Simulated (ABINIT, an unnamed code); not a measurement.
Records of electronic-structure calculations.

```cif
data_te
_symmetry_space_group_name_H-M 'P3_121'
_symmetry_Int_Tables_number 152
_cell_length_a 4.2954
_cell_length_b 4.2954
_cell_length_c 5.9107
_cell_angle_alpha 90.000
_cell_angle_beta 90.000
_cell_angle_gamma 120.000
_cell_volume 94.45
loop_
_atom_site_label
_atom_site_type_symbol
_atom_site_symmetry_multiplicity
_atom_site_Wyckoff_symbol
_atom_site_fract_x
_atom_site_fract_y
_atom_site_fract_z
_atom_site_occupancy
Te1 Te 3 a 0.28862 0.00000 0.33333 1
_calc_subject 'Tellurium (P3_121): zone-centre phonons'
_calc_method 'DFT LDA, scalar-relativistic, plane waves, HGH norm-conserving pseudopotentials'
_calc_program 'ABINIT 10.8.3'
_calc_settings_of_one_run 'cutoff 20 Ha, 10×10×6 k-mesh, nonlocal form spherical harmonics, Gaussian occupations, smearing width 0.01 Ha, q point (0, 0, 0), tolvrs 1.00e-10'
_calc_notes 'The database entry behind the starting cell differs from later determinations by our own check (inner coordinate of an old entry). The program’s warnings: Pseudopotential file pspxc: 1, not equal TO input ixc: 7 
. These are harmonic frequencies at zero temperature: anharmonic shifts and linewidths and thermal expansion are left out. Spin-orbit coupling is left out, which can matter for the heavy elements here. In a metal the frequencies hang on the k mesh and the smearing, most of all near Kohn anomalies.'
_calc_space_group_after_relaxation 'P3_121'
_calc_volume_per_atom '31.5 Å³'
_calc_gap_on_the_k_mesh '0.252 eV'
_calc_highest_optical_zone_centre_mode_no_lo_to_term '121.4 cm⁻¹'
_calc_lowest_optical_zone_centre_mode '77.7 cm⁻¹'
_calc_imaginary_optical_modes_at_the_zone_centre_no_q_mesh_in_this_session 'none'
```

Measured cost of this study's runs, whether or not they are used above (LDA, Te, 3 atoms), on shared hosts:

| program | run | k-mesh | cutoff | hardware | wall time |
| --- | --- | --- | --- | --- | --- |
| unnamed code | SCF | 6×6×4 | 1120 eV | 4 threads of Arm Neoverse V1 | 5 s |
| unnamed code | cell relaxation | 9×9×4 | 1120 eV | 4 threads of Arm Neoverse V1 | 68 s |
| unnamed code | cell relaxation | 9×9×6 | 1120 eV | 4 threads of Arm Neoverse V1 | 46 s |

Each time is that of one step. Some steps read the files of earlier runs, which need not all be listed here.

[Host names and launcher messages were left out of these logs when they were recorded.]

[Logs are printed without paths, hosts, clocks, repeated set-up lines and the standing remarks that a program may print on its own settings, such as how far it seeks lower states.]

[Hosts, paths, dates, database ids (printed as entryN), source tags and the programs' standing remarks are cut or masked in the printed files.]
